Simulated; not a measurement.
# ScAs (Fm-3m): vibrational entropy S against temperature, fitted and tested on a withheld row

System: ScAs (Fm-3m), 1 Sc and 1 As in the cell. Cell as run: a = 3.826, b = 3.826, c = 3.826 Å, angles 60.0, 60.0, 60.0°, 2 atoms. From the study “Lattice dynamics of ScAs (Fm-3m)”.

Method: DFT PBEsol, scalar-relativistic, plane waves, PAW; PAW set soft_1. Settings shared by all rows: cutoff 420 eV, 16×16×16 k-mesh, 4×4×4 q-mesh, Methfessel-Paxton occupations, smearing width 0.2 eV, PAW set soft 1. These are harmonic frequencies at zero temperature: anharmonic shifts, linewidths and thermal expansion are left out.

Harmonic thermodynamic functions per atom, from the density of states. Interpolated from a 4×4×4 q mesh.

Results; the value marked ? is withheld:

```
temperature (K)  vibrational entropy S (J/mol-atom/K)
              0                                  0.00
             50                                  1.77
            100                                  8.17
            200                                 20.69
            300                                 29.74
            400                                 36.52
            500                                 41.90
            600                                     ?
            700                                 50.13
            800                                 53.42
            900                                 56.33
           1000                                 58.94
```

What vibrational entropy S should the row at temperature = 600 K hold? Fit a suitable law to the other rows.

**Law.** At high temperature the harmonic entropy is S = 3R [ln(T/θ₀) + 1] + b/T², with kθ₀ the geometric mean of ħω, so S − 3R ln T is a straight line in 1/T² (3R = 24.943 J/(mol K), T in K). Only rows from 300 K up are used. In symbols, S − 3R ln T = c0 + c1 (10⁴/T²), with vibrational entropy S in J/mol-atom/K.

**Fit.** Least squares on 7 rows: the means are 0.0388556 for 10⁴/T² and -113.125 for S − 3R ln T; the sums about the means are Sxx = 0.00819644 and Sxy = 0.0674929. So c1 = Sxy/Sxx = 8.2344 and c0 = -113.125 − c1 × 0.0388556 = -113.445.

```
temperature (K)    10⁴/T²  S − 3R ln T  computed     fit  computed − fit
            300   0.11111    -112.5317     29.74  29.742          -0.002
            400    0.0625    -112.9275     36.52  36.517           0.003
            500      0.04    -113.1135     41.90  41.898           0.002
            700  0.020408    -113.2762     50.13  50.129           0.001
            800  0.015625    -113.3169     53.42  53.421          -0.001
            900  0.012346    -113.3449     56.33  56.332          -0.002
           1000      0.01    -113.3629     58.94  58.940           0.000
```

The intercept is 3R (1 − ln θ₀), so θ₀ = exp(1 − c0/3R) = 257 K, or 178 cm⁻¹.

**Prediction.** At temperature = 600 K, 10⁴/T² = 0.027778, the fit gives S − 3R ln T = -113.2163, so the law predicts 46.345 J/mol-atom/K. The computed value is 46.35 J/mol-atom/K, within one unit of its last digit of the prediction. The row lies between fitted rows, so this is an interpolation.

Cost of the run (DFPT phonons, PBEsol, ScAs, 2 atoms, k-mesh 16×16×16, cutoff 420 eV, q-mesh 4×4×4): 9.6 min of wall time on 4 threads of Arm Neoverse V2, shared host.

[Logs are printed without paths, hosts, clocks, repeated set-up lines and the standing remarks that a program may print on its own settings, such as how far it seeks lower states.]

[Hosts, paths, dates, database ids (printed as entryN), source tags and the programs' standing remarks are cut or masked in the printed files.]
